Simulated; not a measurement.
# RbMnF3: which magnetic order is lowest, part 2 of 2

Wanted: the moments of RbMnF3 and the energy of each order that was tried.

Plane-wave spin-polarised DFT; first run at PBEsol with U = 4 eV on Mn d; each input names its own settings.

So far, largest site moment (μB): step 2 (run 1 (ferro +)) 4.23; step 3 (start 2: antiferro q=(0,0,1/2) +−) 4.22; step 4 (start 3: antiferro q=(0,1/2,1/2) +−) 4.22; step 5 (start 4: antiferro q=(1/2,1/2,1/2) +−) 4.21.

**6. Order 5, typed as antiferro q=(0,1/2,1/2) +−**

Level of this step: PBEsol with U = 4 eV on Mn d; plane-wave spin-polarised DFT, collinear, default PAW files, self-consistent single point.

The same order again, its shells started from the orbital state of the lowest run.

input.yaml

```yaml
crystal:
  lattice:
    - [4.23247214, 0.0, 0.0]
    - [0.0, 8.46494428, 0.0]
    - [0.0, 4.23247214, 4.23247214]
  atoms:
    - { symbol: Rb, position: [0.0, 0.0, 0.0] }
    - { symbol: Rb, position: [0.0, 0.5, 0.0] }
    - { symbol: Mn, position: [0.5, 0.0, 0.5], spin: 4.5 }
    - { symbol: Mn, position: [0.5, 0.5, 0.5], spin: -4.5 }
    - { symbol: F, position: [0.5, 0.75, 0.5] }
    - { symbol: F, position: [0.5, 0.25, 0.5] }
    - { symbol: F, position: [0.5, 0.25, 0.0] }
    - { symbol: F, position: [0.5, 0.75, 0.0] }
    - { symbol: F, position: [0.0, 0.0, 0.5] }
    - { symbol: F, position: [0.0, 0.5, 0.5] }
magnetization:
  spin_polarized: true
kpoints:
  mp_grid: { grid: [8, 4, 8] }
hamiltonian:
  xc: pbesol
  hubbard:
    occupation_matrices:
      a1_more:
        matrix:
          - [0.9942, 0.0, 0.0, 0.0, 0.0]
          - [0.0, 0.998, 0.0, 0.0, 0.0]
          - [0.0, 0.0, 0.998, 0.0, 0.0]
          - [0.0, 0.0, 0.0, 0.9942, 0.0]
          - [0.0, 0.0, 0.0, 0.0, 0.998]
      a1_less:
        matrix:
          - [0.0748, 0.0, 0.0, 0.0, 0.0]
          - [0.0, 0.0259, 0.0, 0.0, 0.0]
          - [0.0, 0.0, 0.0259, 0.0, 0.0]
          - [0.0, 0.0, 0.0, 0.0748, 0.0]
          - [0.0, 0.0, 0.0, 0.0, 0.0259]
    sites:
      - { site: 2, l: d, u_eff: 4.0, starting_ns: [{ spin: up, occupation_matrix: a1_more }, { spin: down, occupation_matrix: a1_less }] }
      - { site: 3, l: d, u_eff: 4.0, starting_ns: [{ spin: up, occupation_matrix: a1_less }, { spin: down, occupation_matrix: a1_more }] }
scf:
  occupations: { method: fermi_dirac, width: 0.05 }
  lower_state_search: "off"
checkpoint:
  write: ground.run
  compress: false
  write_wavefunctions: false
  write_every: 100000
```

On the command line:

```bash
$ dft run input.yaml --threads 8 --pin off --max-ram 15360MiB --backend cpu --events-out ev --progress --plain --runs-dir out
```

Numbers of over 12 decimals in the logs are rounded to 6 here.

The program printed:

```text
[...]
Crystal: 10 atoms, lattice volume = 151.639 Å³
Basis set: ecut = 420 eV, 2995 PW (Γ)
Bands: 60, of which v1, the nominal top of the filled ones, is band 45 counted from 1 (44 counted from 0)
Symmetry: 16 space group operations
[...]
k-points: 45 of 256
[...]
Starting moments: Σ|m| = 9 μB on 2 of 10 sites
[...]
Free energy (F): -18981.432933 eV
[...]
Internal energy: -18981.432933 eV  (E = F + TS)
E sigma→0 (E₀):  -18981.432933 eV
Fermi energy:    7.662482 eV
[...]
--- Specified on-site occupations, and those of the state reported ---
  electrons in the specified blocks: 10.4194 specified, 10.4174 found
[...]
Occupation matrices written to <dir>
[key lines of the parts left out:]
SCF converged after 13 iterations
Magnetization: 0.0000 μB (45.0000 up, 45.0000 down)
```

Elapsed: 4.9 s, on 8 threads of Arm Neoverse V2, shared host; peak memory 1.2 GiB.

The run ends antiferromagnetic, with moments up to 4.22 μB, 3.47 meV an atom below the first run in free energy.

It ends on the same state as the earlier run of this order.

**7. Start 6: antiferro q=(0,0,1/2) +−**

The same order again, its shells started from the orbital state of the lowest run.

input.yaml, the sections that differ from step 6:

```yaml
crystal:
  lattice:
    - [4.23247214, 0.0, 0.0]
    - [0.0, 4.23247214, 0.0]
    - [0.0, 0.0, 8.46494428]
  atoms:
    - { symbol: Rb, position: [0.0, 0.0, 0.0] }
    - { symbol: Rb, position: [0.0, 0.0, 0.5] }
    - { symbol: Mn, position: [0.5, 0.5, 0.25], spin: 4.5 }
    - { symbol: Mn, position: [0.5, 0.5, 0.75], spin: -4.5 }
    - { symbol: F, position: [0.5, 0.0, 0.25] }
    - { symbol: F, position: [0.5, 0.0, 0.75] }
    - { symbol: F, position: [0.5, 0.5, 0.0] }
    - { symbol: F, position: [0.5, 0.5, 0.5] }
    - { symbol: F, position: [0.0, 0.5, 0.25] }
    - { symbol: F, position: [0.0, 0.5, 0.75] }
kpoints:
  mp_grid: { grid: [8, 8, 4] }
# magnetization, hamiltonian, scf, checkpoint: as in step 6
```

The program printed:

```text
[...]
Crystal: 10 atoms, lattice volume = 151.639 Å³
Basis set: ecut = 420 eV, 2965 PW (Γ)
Bands: 60, of which v1, the nominal top of the filled ones, is band 45 counted from 1 (44 counted from 0)
Symmetry: 16 space group operations
[...]
k-points: 45 of 256
[...]
Starting moments: Σ|m| = 9 μB on 2 of 10 sites
[...]
Free energy (F): -18981.416371 eV
[...]
Internal energy: -18981.416371 eV  (E = F + TS)
E sigma→0 (E₀):  -18981.416371 eV
Fermi energy:    7.848437 eV
[...]
--- Specified on-site occupations, and those of the state reported ---
  electrons in the specified blocks: 10.4194 specified, 10.4098 found
[...]
Occupation matrices written to <dir>
[key lines of the parts left out:]
SCF converged after 12 iterations
Magnetization: 0.0000 μB (45.0000 up, 45.0000 down)
```

The job ended after 4.3 s (8 threads; peak memory 1.1 GiB; 32 s of CPU time).

The run ends antiferromagnetic, with moments up to 4.22 μB, 1.81 meV an atom below the first run in free energy.

It ends on the same state as the earlier run of this order.

**8. Order 7, typed as ferro +**

An open shell under U can end in several orbital states, so this order is run again from the occupation matrices of the lowest run so far.

input.yaml

```yaml
crystal:
  lattice:
    - [4.23247214, 0.0, 0.0]
    - [0.0, 4.23247214, 0.0]
    - [0.0, 0.0, 4.23247214]
  atoms:
    - { symbol: Rb, position: [0.0, 0.0, 0.0] }
    - { symbol: Mn, position: [0.5, 0.5, 0.5], spin: 4.5 }
    - { symbol: F, position: [0.5, 0.0, 0.5] }
    - { symbol: F, position: [0.5, 0.5, 0.0] }
    - { symbol: F, position: [0.0, 0.5, 0.5] }
magnetization:
  spin_polarized: true
kpoints:
  mp_grid: { grid: [8, 8, 8] }
hamiltonian:
  xc: pbesol
  hubbard:
    occupation_matrices:
      a1_more:
        matrix:
          - [0.9942, 0.0, 0.0, 0.0, 0.0]
          - [0.0, 0.998, 0.0, 0.0, 0.0]
          - [0.0, 0.0, 0.998, 0.0, 0.0]
          - [0.0, 0.0, 0.0, 0.9942, 0.0]
          - [0.0, 0.0, 0.0, 0.0, 0.998]
      a1_less:
        matrix:
          - [0.0748, 0.0, 0.0, 0.0, 0.0]
          - [0.0, 0.0259, 0.0, 0.0, 0.0]
          - [0.0, 0.0, 0.0259, 0.0, 0.0]
          - [0.0, 0.0, 0.0, 0.0748, 0.0]
          - [0.0, 0.0, 0.0, 0.0, 0.0259]
    sites:
      - { site: 1, l: d, u_eff: 4.0, starting_ns: [{ spin: up, occupation_matrix: a1_more }, { spin: down, occupation_matrix: a1_less }] }
scf:
  occupations: { method: fermi_dirac, width: 0.05 }
  lower_state_search: "off"
checkpoint:
  write: ground.run
  compress: false
  write_wavefunctions: false
  write_every: 100000
```

The program printed:

```text
[...]
Crystal: 5 atoms, lattice volume = 75.820 Å³
Basis set: ecut = 420 eV, 1503 PW (Γ)
Bands: 30, of which v1, the nominal top of the filled ones, is band 23 counted from 1 (22 counted from 0)
Symmetry: 48 space group operations
[...]
k-points: 35 of 512
[...]
Starting moments: Σ|m| = 4.5 μB on 1 of 5 sites
[...]
Free energy (F): -9490.699132 eV
[...]
Internal energy: -9490.699132 eV  (E = F + TS)
E sigma→0 (E₀):  -9490.699132 eV
Fermi energy:    7.728761 eV
[...]
--- Specified on-site occupations, and those of the state reported ---
  electrons in the specified blocks: 5.2097 specified, 5.2011 found
[...]
Occupation matrices written to <dir>
[key lines of the parts left out:]
SCF converged after 12 iterations
Magnetization: 5.0000 μB (25.0000 up, 20.0000 down)
```

Wall time 1.9 s (8 threads); peak memory 0.52 GiB; 13 s of CPU time.

The run ends ferromagnetic, with moments up to 4.23 μB.

It ends on the same state as the earlier run of this order.

**9. Ranking**

Lowest of the starts tried; no proof of the ground state. Ranking, by row:

```csv
typed order,final state,order kept,energy over the lowest (meV an atom),energy (meV a magnetic atom),largest moment (μB),net moment (μB a cell),atoms
"antiferro q=(1/2,1/2,1/2) +-",antiferromagnetic,yes,0,0,4.21,0,10
"antiferro q=(0,1/2,1/2) +-",antiferromagnetic,yes,1.477,7.386,4.216,0,10
"antiferro q=(0,0,1/2) +-",antiferromagnetic,yes,3.134,15.67,4.223,0,10
ferro +,ferromagnetic,yes,4.944,24.72,4.23,5,5
```

**10. Against a Heisenberg model**

Couplings from a run on the lowest state (constrained moments), the nearest shells, then any above a tenth of the largest J:

```csv
pair,distance (Å),mean J (meV),range within the shell (meV)
Mn–Mn,4.23,-2.08,0
Mn–Mn,5.99,-0.0284,0
Mn–Mn,7.33,-0.00152,0
Mn–Mn,8.46,0.00540,0
Mn–Mn,9.46,7.0e-5,0
```

With E = −Σ J e·e over ordered pairs, summed pair by pair out to 10.37 Å, the orders cost (meV a magnetic atom):

```csv
typed order,self-consistent,from the couplings
"antiferro q=(1/2,1/2,1/2) +-",0.0,0.0
"antiferro q=(0,1/2,1/2) +-",7.4,7.9
"antiferro q=(0,0,1/2) +-",15.7,16.2
ferro +,24.7,25.0
```

**11. What came out**

```yaml
lowest_state_found: antiferromagnetic (typed antiferro q=(1/2,1/2,1/2) +−)
largest_site_moment_in_that_state: 4.21 μB
net_moment_a_cell_in_that_state: 0 μB
next_state: antiferromagnetic, 7.39 meV a magnetic atom higher
```

**Reading.** Of the runs that finished, the antiferromagnetic state from the start «antiferro q=(1/2,1/2,1/2) +−» lies lowest, with moments up to 4.21 μB, 7.4 meV a magnetic atom below the next, another antiferromagnetic state. The moments on Mn change by no more than 1 % between the orders, so they keep their size. The couplings rank the orders as the self-consistent runs do; the largest miss is 0.498 meV, on an order at 15.7 meV.

Caveats: Only 4 distinct end states were reached, which is no proof of the ground state: further patterns and wavevectors are not in the ranking. The cell is a computed entry of a database, at its computed volume; whether it is the phase that this substance takes at low temperature was not checked, so the results belong to this structure alone. The program's own search for lower states was off in the run that this rests on.

[Logs and program files are shortened in this print: banners, set-up blocks, solver, clock and traceback lines can be left out without a mark of their own.]

[Logs are printed without paths, hosts, clocks, repeated set-up lines and the standing remarks that a program may print on its own settings, such as how far it seeks lower states.]

[Hosts, paths, dates, database ids (printed as entryN), source tags and the programs' standing remarks are cut or masked in the printed files.]

[Where a cell is said to come from a database of computed structures, the database is the Materials Project.]
